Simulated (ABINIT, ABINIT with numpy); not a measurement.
# C (Diamond): electron–phonon self-energy of the band edges in ABINIT, part 3 of 3

How far do phonons shift the band edges of C (Diamond), and how fast does the sum over wavevectors converge?

ABINIT 10.8.3; DFT PBE, scalar-relativistic, plane waves, PseudoDojo norm-conserving pseudopotentials.

So far. Step 9 (Bands for the sum, k-mesh 32×32×32): Against step 4 (now k-mesh 32×32×32), the gap on the mesh of this run goes from 4.49 eV to 4.19 eV. Step 10 (Self-energy, k-mesh 32×32×32, fine mesh 32×32×32): On the mass shell the zero-point shift moves by +0 meV from the mesh before.

## 11. Self-energy on 32×32×32, plain treatment of q = Γ, k-mesh 32×32×32, fine mesh 32×32×32

File eph_q32-nofrohl.abi:

```
# electron-phonon self-energy
optdriver 7
eph_task 4
getddb_filepath "merged_DDB"
getdvdb_filepath "merged_DVDB"
getwfk_filepath "nscf32_14o_WFK"
getpot_filepath "gso_POT"
ddb_ngqpt 4 4 4
eph_ngqpt_fine 32 32 32
eph_stern 1
eph_intmeth 1
zcut 0.01 eV
tmesh 0.0 100.0 9
gw_qprange 0
symsigma 1
eph_frohl_ntheta 0
nfreqsp 241
freqspmax 2.4 eV
prtphdos 0
mixprec 1
boxcutmin 1.1
tolwfr 1.0d-14

# basis, mesh and filling
ecut 41.0
ngkpt 32 32 32
nshiftk 1
shiftk 0.0 0.0 0.0
istwfk *1
occopt 1
nband 14
nstep 100
diemac 9.0
prtebands 0
prtgsr 0

# cell and atoms
acell 4.766014085 4.766014085 4.766014085
rprim 
    -0.7071067812 0.0 0.7071067812
    0.0 0.7071067812 0.7071067812
    -0.7071067812 0.7071067812 0.0
ntypat 1
znucl 6
natom 2
typat 1 1
xred 
    0.5 0.5 0.5
    0.25 0.25 0.25
pp_dirpath "./pseudo"
pseudos "C.upf"
```

The run is started by

```sh
> OMP_NUM_THREADS=1 mpirun -n 4 abinit eph_q32-nofrohl.abi > eph_q32-nofrohl.log
```

What it wrote:

```text
- input  file    -> eph_q32-nofrohl.abi
- output file    -> eph_q32-nofrohl.abo
- root for input  files -> eph_q32-nofrohli
- root for output files -> eph_q32-nofrohlo

 Symmetries : space group Fd -3 m (#227); Bravais cF (face-center cubic)
================================================================================
 Values of the parameters that define the memory need of the present run
     intxc =       0    ionmov =       0      iscf =       7    lmnmax =       4
     lnmax =       4     mgfft =      16  mpssoang =       2    mqgrid =    3001
[...]
tolwfr      1.00000000E-14
            tmesh      0.00000000E+00  1.00000000E+02  9.00000000E+00
            typat      1  1
           xangst     -1.7833699988E+00  1.7833699988E+00  1.7833699988E+00
[...]
xcart     -3.3700808788E+00  3.3700808788E+00  3.3700808788E+00
                      -1.6850404394E+00  1.6850404394E+00  1.6850404394E+00
             xred      5.0000000000E-01  5.0000000000E-01  5.0000000000E-01
                       2.5000000000E-01  2.5000000000E-01  2.5000000000E-01
             zcut      3.67493222E-04 Hartree
            znucl        6.00000

================================================================================
```

It took 5.1 min on 4 MPI ranks of Intel Xeon at 2.80GHz (Skylake/Cascade Lake), shared host; peak memory 0.19 GiB; 20 min of CPU time.

Bands 1 to 4 are filled; E_QP and Z are left blank where the level sits near a pole and the linearised equation fails. Self energy, by row:

| T (K) | k1 | k2 | k3 | band | E_KS (eV) | E_QP (eV) | E_QP - E_KS (eV) | Re Sigma(E_KS) (eV) | Im Sigma(E_KS) (eV) | Z | Fan-Migdal (eV) | Debye-Waller (eV) |
| --- | --- | --- | --- | --- | --- | --- | --- | --- | --- | --- | --- | --- |
| 0 | 0 | 0 | 0 | 2 | 10.29 | 10.41 | 0.119 | 0.13 | -0.001 | 0.91 | -1.599 | 1.73 |
| 0 | 0 | 0 | 0 | 3 | 10.29 | 10.41 | 0.119 | 0.13 | -0.001 | 0.91 | -1.599 | 1.73 |
| 0 | 0 | 0 | 0 | 4 | 10.29 | 10.41 | 0.119 | 0.13 | -0.001 | 0.91 | -1.599 | 1.73 |
| 0 | 0 | 0 | 0 | 5 | 15.92 | - | - | -0.309 | -0.164 | - | -1.905 | 1.596 |
| 0 | 0 | 0 | 0 | 6 | 15.92 | - | - | -0.309 | -0.164 | - | -1.905 | 1.596 |
| 0 | 0 | 0 | 0 | 7 | 15.92 | - | - | -0.309 | -0.164 | - | -1.905 | 1.596 |
| 300 | 0 | 0 | 0 | 2 | 10.29 | 10.41 | 0.119 | 0.132 | -0.001 | 0.901 | -1.815 | 1.948 |
| 300 | 0 | 0 | 0 | 3 | 10.29 | 10.41 | 0.119 | 0.132 | -0.001 | 0.901 | -1.815 | 1.948 |
| 300 | 0 | 0 | 0 | 4 | 10.29 | 10.41 | 0.119 | 0.132 | -0.001 | 0.901 | -1.815 | 1.948 |
| 300 | 0 | 0 | 0 | 5 | 15.92 | - | - | -0.316 | -0.173 | - | -2.112 | 1.796 |
| 300 | 0 | 0 | 0 | 6 | 15.92 | - | - | -0.316 | -0.173 | - | -2.112 | 1.796 |
| 300 | 0 | 0 | 0 | 7 | 15.92 | - | - | -0.316 | -0.173 | - | -2.112 | 1.796 |
| 600 | 0 | 0 | 0 | 2 | 10.29 | 10.42 | 0.126 | 0.149 | -0.002 | 0.845 | -2.475 | 2.624 |
| 600 | 0 | 0 | 0 | 3 | 10.29 | 10.42 | 0.126 | 0.149 | -0.002 | 0.845 | -2.475 | 2.624 |
| 600 | 0 | 0 | 0 | 4 | 10.29 | 10.42 | 0.126 | 0.149 | -0.002 | 0.845 | -2.475 | 2.624 |
| 600 | 0 | 0 | 0 | 5 | 15.92 | - | - | -0.359 | -0.215 | - | -2.779 | 2.42 |
| 600 | 0 | 0 | 0 | 6 | 15.92 | - | - | -0.359 | -0.215 | - | -2.779 | 2.42 |
| 600 | 0 | 0 | 0 | 7 | 15.92 | - | - | -0.359 | -0.215 | - | -2.779 | 2.42 |
| 0 | 0.375 | 0.375 | 0 | 3 | 4.538 | - | - | -0.017 | -0.102 | - | -1.293 | 1.276 |
| 0 | 0.375 | 0.375 | 0 | 4 | 4.538 | - | - | -0.017 | -0.102 | - | -1.293 | 1.276 |
| 0 | 0.375 | 0.375 | 0 | 5 | 14.48 | 14.3 | -0.181 | -0.199 | -0.001 | 0.906 | -0.73 | 0.53 |
| 300 | 0.375 | 0.375 | 0 | 3 | 4.538 | - | - | -0.015 | -0.106 | - | -1.451 | 1.436 |
| 300 | 0.375 | 0.375 | 0 | 4 | 4.538 | - | - | -0.015 | -0.106 | - | -1.451 | 1.436 |
| 300 | 0.375 | 0.375 | 0 | 5 | 14.48 | 14.3 | -0.184 | -0.205 | -0.001 | 0.898 | -0.802 | 0.597 |
| 600 | 0.375 | 0.375 | 0 | 3 | 4.538 | - | - | -0.011 | -0.127 | - | -1.946 | 1.935 |
| 600 | 0.375 | 0.375 | 0 | 4 | 4.538 | - | - | -0.011 | -0.127 | - | -1.946 | 1.935 |
| 600 | 0.375 | 0.375 | 0 | 5 | 14.48 | 14.27 | -0.215 | -0.243 | -0.003 | 0.883 | -1.047 | 0.804 |

Non-adiabatic Allen-Heine-Cardona theory, fixed cell. Shift of the fundamental gap, on the mass shell against temperature:

| temperature (K) | shift of the fundamental gap, on the mass shell (meV) |
| --- | --- |
| 0 | -329 |
| 100 | -331 |
| 200 | -332 |
| 300 | -337 |
| 400 | -350 |
| 500 | -368 |
| 600 | -392 |
| 700 | -420 |
| 800 | -452 |

This run: without the zone-centre correction, so q = Γ counts as a plain point of the mesh.

## 12. Convergence with the mesh

This step: DFT PBE, scalar-relativistic, plane waves, PseudoDojo norm-conserving pseudopotentials (ABINIT with numpy post-processing).

Hardware: a CPU of Intel Xeon at 2.80GHz (Skylake/Cascade Lake), shared host.

Fundamental gap on each mesh; potentials interpolated from the coarse mesh. Series, by row:

| mesh of the sum | Kohn-Sham gap (eV) | zero-point shift, linearised quasiparticle equation (meV) | zero-point shift on the mass shell (meV) | the same without the zone-centre correction (meV) | shift at 300 K on the mass shell (meV) | CPU time with the phonons (s) |
| --- | --- | --- | --- | --- | --- | --- |
| 4x4x4 | 4.49 | -242 | -486 | -588 | -491 | 2104 |
| 8x8x8 | 4.19 | -284 | -330 | -343 | -337 | 2140 |
| 16x16x16 | 4.19 | -297 | -329 | -331 | -336 | 2359 |
| 24x24x24 | 4.19 | -299 | -329 | -329 | -337 | 2872 |
| 32x32x32 | 4.19 | -300 | -329 | -329 | -337 | 3835 |

## 13. Self-energy on 4×4×4, broadening 1 meV, zcut 0.001 eV

This step: DFT PBE, scalar-relativistic, plane waves, PseudoDojo norm-conserving pseudopotentials (ABINIT 10.8.3).

eph_q4-zcut1.abi, as its differences from eph_q32-nofrohl.abi of step 11:

```diff
@@ -5,9 +5,9 @@
 getdvdb_filepath "merged_DVDB"
-getwfk_filepath "nscf32_14o_WFK"
+getwfk_filepath "nscf4_14o_WFK"
 getpot_filepath "gso_POT"
 ddb_ngqpt 4 4 4
-eph_ngqpt_fine 32 32 32
+eph_ngqpt_fine 4 4 4
 eph_stern 1
 eph_intmeth 1
-zcut 0.01 eV
+zcut 0.001 eV
 tmesh 0.0 100.0 9
@@ -15,3 +15,3 @@
 symsigma 1
-eph_frohl_ntheta 0
+eph_frohl_ntheta 12
 nfreqsp 241
@@ -25,3 +25,3 @@
 ecut 41.0
-ngkpt 32 32 32
+ngkpt 4 4 4
 nshiftk 1
```

The run is started by

```sh
> OMP_NUM_THREADS=1 mpirun -n 4 abinit eph_q4-zcut1.abi > eph_q4-zcut1.log
```

What it wrote:

```text
- input  file    -> eph_q4-zcut1.abi
- output file    -> eph_q4-zcut1.abo
- root for input  files -> eph_q4-zcut1i
- root for output files -> eph_q4-zcut1o

 Symmetries : space group Fd -3 m (#227); Bravais cF (face-center cubic)
================================================================================
 Values of the parameters that define the memory need of the present run
     intxc =       0    ionmov =       0      iscf =       7    lmnmax =       4
     lnmax =       4     mgfft =      16  mpssoang =       2    mqgrid =    3001
[...]
tolwfr      1.00000000E-14
            tmesh      0.00000000E+00  1.00000000E+02  9.00000000E+00
            typat      1  1
           xangst     -1.7833699988E+00  1.7833699988E+00  1.7833699988E+00
[...]
xcart     -3.3700808788E+00  3.3700808788E+00  3.3700808788E+00
                      -1.6850404394E+00  1.6850404394E+00  1.6850404394E+00
             xred      5.0000000000E-01  5.0000000000E-01  5.0000000000E-01
                       2.5000000000E-01  2.5000000000E-01  2.5000000000E-01
             zcut      3.67493222E-05 Hartree
            znucl        6.00000

================================================================================
```

Run time: 3.8 s. Hardware: 4 MPI ranks; peak memory 0.08 GiB; 14 s of CPU time.

Numbers from this step:

```yaml
kohn_sham_gap: 4.49 eV
zero_point_shift_linearised: -241 meV
zero_point_shift_on_the_mass_shell: -487 meV
cbm_k: 0.25, 0.25, 0
valence_shift: 112 meV, on the mass shell, 0 K
conduction_shift: -375 meV, on the mass shell, 0 K
z_of_the_valence_top: 0.598
z_of_the_conduction_bottom: 0.464
gap_shift_at_300_k: -492 meV
```

Bands 1 to 4 are filled; E_QP and Z are left blank where the level sits near a pole and the linearised equation fails. Self energy, by row:

| T (K) | k1 | k2 | k3 | band | E_KS (eV) | E_QP (eV) | E_QP - E_KS (eV) | Re Sigma(E_KS) (eV) | Im Sigma(E_KS) (eV) | Z | Fan-Migdal (eV) | Debye-Waller (eV) |
| --- | --- | --- | --- | --- | --- | --- | --- | --- | --- | --- | --- | --- |
| 0 | 0 | 0 | 0 | 2 | 10.29 | 10.36 | 0.067 | 0.112 | 0 | 0.598 | -1.557 | 1.668 |
| 0 | 0 | 0 | 0 | 3 | 10.29 | 10.36 | 0.067 | 0.112 | 0 | 0.598 | -1.557 | 1.668 |
| 0 | 0 | 0 | 0 | 4 | 10.29 | 10.36 | 0.067 | 0.112 | 0 | 0.598 | -1.557 | 1.668 |
| 0 | 0 | 0 | 0 | 5 | 15.92 | 15.78 | -0.136 | -0.261 | 0 | 0.52 | -1.8 | 1.539 |
| 0 | 0 | 0 | 0 | 6 | 15.92 | 15.78 | -0.136 | -0.261 | 0 | 0.52 | -1.8 | 1.539 |
| 0 | 0 | 0 | 0 | 7 | 15.92 | 15.78 | -0.136 | -0.261 | 0 | 0.52 | -1.8 | 1.539 |
| 300 | 0 | 0 | 0 | 2 | 10.29 | 10.36 | 0.067 | 0.112 | 0 | 0.597 | -1.673 | 1.786 |
| 300 | 0 | 0 | 0 | 3 | 10.29 | 10.36 | 0.067 | 0.112 | 0 | 0.597 | -1.673 | 1.786 |
| 300 | 0 | 0 | 0 | 4 | 10.29 | 10.36 | 0.067 | 0.112 | 0 | 0.597 | -1.673 | 1.786 |
| 300 | 0 | 0 | 0 | 5 | 15.92 | 15.78 | -0.137 | -0.266 | 0 | 0.516 | -1.913 | 1.647 |
| 300 | 0 | 0 | 0 | 6 | 15.92 | 15.78 | -0.137 | -0.266 | 0 | 0.516 | -1.913 | 1.647 |
| 300 | 0 | 0 | 0 | 7 | 15.92 | 15.78 | -0.137 | -0.266 | 0 | 0.516 | -1.913 | 1.647 |
| 600 | 0 | 0 | 0 | 2 | 10.29 | 10.37 | 0.072 | 0.125 | 0 | 0.574 | -2.19 | 2.314 |
| 600 | 0 | 0 | 0 | 3 | 10.29 | 10.37 | 0.072 | 0.125 | 0 | 0.574 | -2.19 | 2.314 |
| 600 | 0 | 0 | 0 | 4 | 10.29 | 10.37 | 0.072 | 0.125 | 0 | 0.574 | -2.19 | 2.314 |
| 600 | 0 | 0 | 0 | 5 | 15.92 | - | - | -0.315 | -0.001 | - | -2.45 | 2.135 |
| 600 | 0 | 0 | 0 | 6 | 15.92 | - | - | -0.315 | -0.001 | - | -2.45 | 2.135 |
| 600 | 0 | 0 | 0 | 7 | 15.92 | - | - | -0.315 | -0.001 | - | -2.45 | 2.135 |
| 0 | 0.25 | 0.25 | 0 | 3 | 6.162 | - | - | 0.191 | -0.001 | - | -1.125 | 1.316 |
| 0 | 0.25 | 0.25 | 0 | 4 | 6.162 | - | - | 0.191 | -0.001 | - | -1.125 | 1.316 |
| 0 | 0.25 | 0.25 | 0 | 5 | 14.78 | - | - | -0.375 | -0.001 | - | -1.23 | 0.855 |
| 300 | 0.25 | 0.25 | 0 | 3 | 6.162 | - | - | 0.194 | -0.001 | - | -1.214 | 1.408 |
| 300 | 0.25 | 0.25 | 0 | 4 | 6.162 | - | - | 0.194 | -0.001 | - | -1.214 | 1.408 |
| 300 | 0.25 | 0.25 | 0 | 5 | 14.78 | - | - | -0.38 | -0.001 | - | -1.294 | 0.915 |
| 600 | 0.25 | 0.25 | 0 | 3 | 6.162 | - | - | 0.213 | -0.001 | - | -1.612 | 1.825 |
| 600 | 0.25 | 0.25 | 0 | 4 | 6.162 | - | - | 0.213 | -0.001 | - | -1.612 | 1.825 |
| 600 | 0.25 | 0.25 | 0 | 5 | 14.78 | - | - | -0.421 | -0.001 | - | -1.607 | 1.186 |

Non-adiabatic Allen-Heine-Cardona theory, fixed cell. Table of shift of the fundamental gap, on the mass shell by temperature:

| temperature (K) | shift of the fundamental gap, on the mass shell (meV) |
| --- | --- |
| 0 | -487 |
| 100 | -487 |
| 200 | -488 |
| 300 | -492 |
| 400 | -504 |
| 500 | -522 |
| 600 | -546 |
| 700 | -575 |
| 800 | -609 |

This run: changed: zcut 0.001 eV.

Side by side:

| quantity | this run | reference run on the same mesh | difference |
| --- | --- | --- | --- |
| zero-point shift on the mass shell (meV) | -487 | -486 | -1 |
| conduction shift (meV, on the mass shell, 0 K) | -375 | -374 | -1 |
| gap shift at 300 K (meV) | -492 | -491 | -1 |

## 14. Self-energy on 4×4×4, broadening 100 meV, zcut 0.1 eV

Against step 13, at the same geometry, the broadening changes.

eph_q4-zcut100.abi, as its differences from eph_q4-zcut1.abi of step 13:

```diff
@@ -11,3 +11,3 @@
 eph_intmeth 1
-zcut 0.001 eV
+zcut 0.1 eV
 tmesh 0.0 100.0 9
```

The run is started by

```sh
> OMP_NUM_THREADS=1 mpirun -n 4 abinit eph_q4-zcut100.abi > eph_q4-zcut100.log
```

What it wrote:

```text
- input  file    -> eph_q4-zcut100.abi
- output file    -> eph_q4-zcut100.abo
- root for input  files -> eph_q4-zcut100i
- root for output files -> eph_q4-zcut100o

 Symmetries : space group Fd -3 m (#227); Bravais cF (face-center cubic)
================================================================================
 Values of the parameters that define the memory need of the present run
     intxc =       0    ionmov =       0      iscf =       7    lmnmax =       4
     lnmax =       4     mgfft =      16  mpssoang =       2    mqgrid =    3001
[...]
tolwfr      1.00000000E-14
            tmesh      0.00000000E+00  1.00000000E+02  9.00000000E+00
            typat      1  1
           xangst     -1.7833699988E+00  1.7833699988E+00  1.7833699988E+00
[...]
xcart     -3.3700808788E+00  3.3700808788E+00  3.3700808788E+00
                      -1.6850404394E+00  1.6850404394E+00  1.6850404394E+00
             xred      5.0000000000E-01  5.0000000000E-01  5.0000000000E-01
                       2.5000000000E-01  2.5000000000E-01  2.5000000000E-01
             zcut      3.67493222E-03 Hartree
            znucl        6.00000

================================================================================
```

It took 3.9 s on 4 MPI ranks; peak memory 0.08 GiB.

Numbers from this step:

| Quantity | Value |
| --- | --- |
| zero-point shift, linearised | -322 meV |
| zero-point shift on the mass shell | -439 meV |
| conduction shift | -327 meV, on the mass shell, 0 K |
| Z of the valence top | 0.8 |
| Z of the conduction bottom | 0.713 |
| gap shift at 300 K | -443 meV |

Bands 1 to 4 are filled. Self energy, by row:

| T (K) | k1 | k2 | k3 | band | E_KS (eV) | E_QP (eV) | E_QP - E_KS (eV) | Re Sigma(E_KS) (eV) | Im Sigma(E_KS) (eV) | Z | Fan-Migdal (eV) | Debye-Waller (eV) |
| --- | --- | --- | --- | --- | --- | --- | --- | --- | --- | --- | --- | --- |
| 0 | 0 | 0 | 0 | 2 | 10.29 | 10.38 | 0.089 | 0.112 | -0.005 | 0.8 | -1.557 | 1.668 |
| 0 | 0 | 0 | 0 | 3 | 10.29 | 10.38 | 0.089 | 0.112 | -0.005 | 0.8 | -1.557 | 1.668 |
| 0 | 0 | 0 | 0 | 4 | 10.29 | 10.38 | 0.089 | 0.112 | -0.005 | 0.8 | -1.557 | 1.668 |
| 0 | 0 | 0 | 0 | 5 | 15.92 | 15.75 | -0.165 | -0.258 | -0.042 | 0.639 | -1.796 | 1.539 |
| 0 | 0 | 0 | 0 | 6 | 15.92 | 15.75 | -0.165 | -0.258 | -0.042 | 0.639 | -1.796 | 1.539 |
| 0 | 0 | 0 | 0 | 7 | 15.92 | 15.75 | -0.165 | -0.258 | -0.042 | 0.639 | -1.796 | 1.539 |
| 300 | 0 | 0 | 0 | 2 | 10.29 | 10.38 | 0.09 | 0.112 | -0.005 | 0.798 | -1.674 | 1.786 |
| 300 | 0 | 0 | 0 | 3 | 10.29 | 10.38 | 0.09 | 0.112 | -0.005 | 0.798 | -1.674 | 1.786 |
| 300 | 0 | 0 | 0 | 4 | 10.29 | 10.38 | 0.09 | 0.112 | -0.005 | 0.798 | -1.674 | 1.786 |
| 300 | 0 | 0 | 0 | 5 | 15.92 | 15.75 | -0.167 | -0.262 | -0.043 | 0.635 | -1.909 | 1.647 |
| 300 | 0 | 0 | 0 | 6 | 15.92 | 15.75 | -0.167 | -0.262 | -0.043 | 0.635 | -1.909 | 1.647 |
| 300 | 0 | 0 | 0 | 7 | 15.92 | 15.75 | -0.167 | -0.262 | -0.043 | 0.635 | -1.909 | 1.647 |
| 600 | 0 | 0 | 0 | 2 | 10.29 | 10.39 | 0.097 | 0.124 | -0.007 | 0.781 | -2.19 | 2.314 |
| 600 | 0 | 0 | 0 | 3 | 10.29 | 10.39 | 0.097 | 0.124 | -0.007 | 0.781 | -2.19 | 2.314 |
| 600 | 0 | 0 | 0 | 4 | 10.29 | 10.39 | 0.097 | 0.124 | -0.007 | 0.781 | -2.19 | 2.314 |
| 600 | 0 | 0 | 0 | 5 | 15.92 | 15.73 | -0.184 | -0.31 | -0.054 | 0.594 | -2.445 | 2.135 |
| 600 | 0 | 0 | 0 | 6 | 15.92 | 15.73 | -0.184 | -0.31 | -0.054 | 0.594 | -2.445 | 2.135 |
| 600 | 0 | 0 | 0 | 7 | 15.92 | 15.73 | -0.184 | -0.31 | -0.054 | 0.594 | -2.445 | 2.135 |
| 0 | 0.25 | 0.25 | 0 | 3 | 6.162 | 6.264 | 0.102 | 0.145 | -0.083 | 0.706 | -1.171 | 1.316 |
| 0 | 0.25 | 0.25 | 0 | 4 | 6.162 | 6.264 | 0.102 | 0.145 | -0.083 | 0.706 | -1.171 | 1.316 |
| 0 | 0.25 | 0.25 | 0 | 5 | 14.78 | 14.55 | -0.233 | -0.327 | -0.083 | 0.713 | -1.182 | 0.855 |
| 300 | 0.25 | 0.25 | 0 | 3 | 6.162 | 6.265 | 0.104 | 0.147 | -0.084 | 0.703 | -1.261 | 1.408 |
| 300 | 0.25 | 0.25 | 0 | 4 | 6.162 | 6.265 | 0.104 | 0.147 | -0.084 | 0.703 | -1.261 | 1.408 |
| 300 | 0.25 | 0.25 | 0 | 5 | 14.78 | 14.55 | -0.235 | -0.331 | -0.084 | 0.71 | -1.246 | 0.915 |
| 600 | 0.25 | 0.25 | 0 | 3 | 6.162 | 6.273 | 0.111 | 0.166 | -0.096 | 0.672 | -1.659 | 1.825 |
| 600 | 0.25 | 0.25 | 0 | 4 | 6.162 | 6.273 | 0.111 | 0.166 | -0.096 | 0.672 | -1.659 | 1.825 |
| 600 | 0.25 | 0.25 | 0 | 5 | 14.78 | 14.53 | -0.252 | -0.372 | -0.098 | 0.678 | -1.557 | 1.186 |

Non-adiabatic Allen-Heine-Cardona theory, fixed cell. Table of shift of the fundamental gap, on the mass shell by temperature:

| temperature (K) | shift of the fundamental gap, on the mass shell (meV) |
| --- | --- |
| 0 | -439 |
| 100 | -439 |
| 200 | -440 |
| 300 | -443 |
| 400 | -454 |
| 500 | -473 |
| 600 | -496 |
| 700 | -525 |
| 800 | -556 |

This run: changed: zcut 0.1 eV.

The two runs compared:

| quantity | this run | reference run on the same mesh | difference |
| --- | --- | --- | --- |
| zero-point shift on the mass shell (meV) | -439 | -486 | 47 |
| conduction shift (meV, on the mass shell, 0 K) | -327 | -374 | 47 |
| gap shift at 300 K (meV) | -443 | -491 | 48 |

The two runs differ clearly in the conduction shift: -327 meV, on the mass shell, 0 K against -374 meV, on the mass shell, 0 K.

## 15. Outcome

- Kohn–Sham gap: 4.19 eV
- zero-point shift of the gap, 4×4×4 wavevectors: -486 meV on the mass shell, -242 meV linearised
- zero-point shift of the gap, 8×8×8 wavevectors: -330 meV on the mass shell, -284 meV linearised
- zero-point shift of the gap, 16×16×16 wavevectors: -329 meV on the mass shell, -297 meV linearised
- zero-point shift of the gap, 24×24×24 wavevectors: -329 meV on the mass shell, -299 meV linearised
- zero-point shift of the gap, 32×32×32 wavevectors: -329 meV on the mass shell, -300 meV linearised
- shift at 300 K, densest mesh: -337 meV

Zero-point motion shifts the gap of C (Diamond) by -329 meV on the densest mesh, 8 % of the Kohn–Sham gap, and heating to 300 K adds -8 meV. The cell is of space group Fd-3m. On the densest mesh the valence top moves by +130 meV and the conduction bottom by -199 meV at 0 K. The last refinement of the mesh changed the shift by +0 meV, which is small against the shift. On the 4×4×4 mesh the band edge falls on another point than on the densest one, so the state is not quite the same. The crystal is not polar, so the switch for the Fröhlich term changes only how the one point q = Γ is weighted, which fades as the mesh grows. Thermal expansion and anharmonic terms are left out, and cutoffs and meshes are modest. On the mass shell means the self-energy taken at the Kohn–Sham level; linearised means that value times the weight Z.

[Launcher and loader lines and one remark on files are left out of these logs.]

[Logs are printed without paths, hosts, clocks, repeated set-up lines and the standing remarks that a program may print on its own settings, such as how far it seeks lower states.]

[Hosts, paths, dates, database ids (printed as entryN), source tags and the programs' standing remarks are cut or masked in the printed files.]
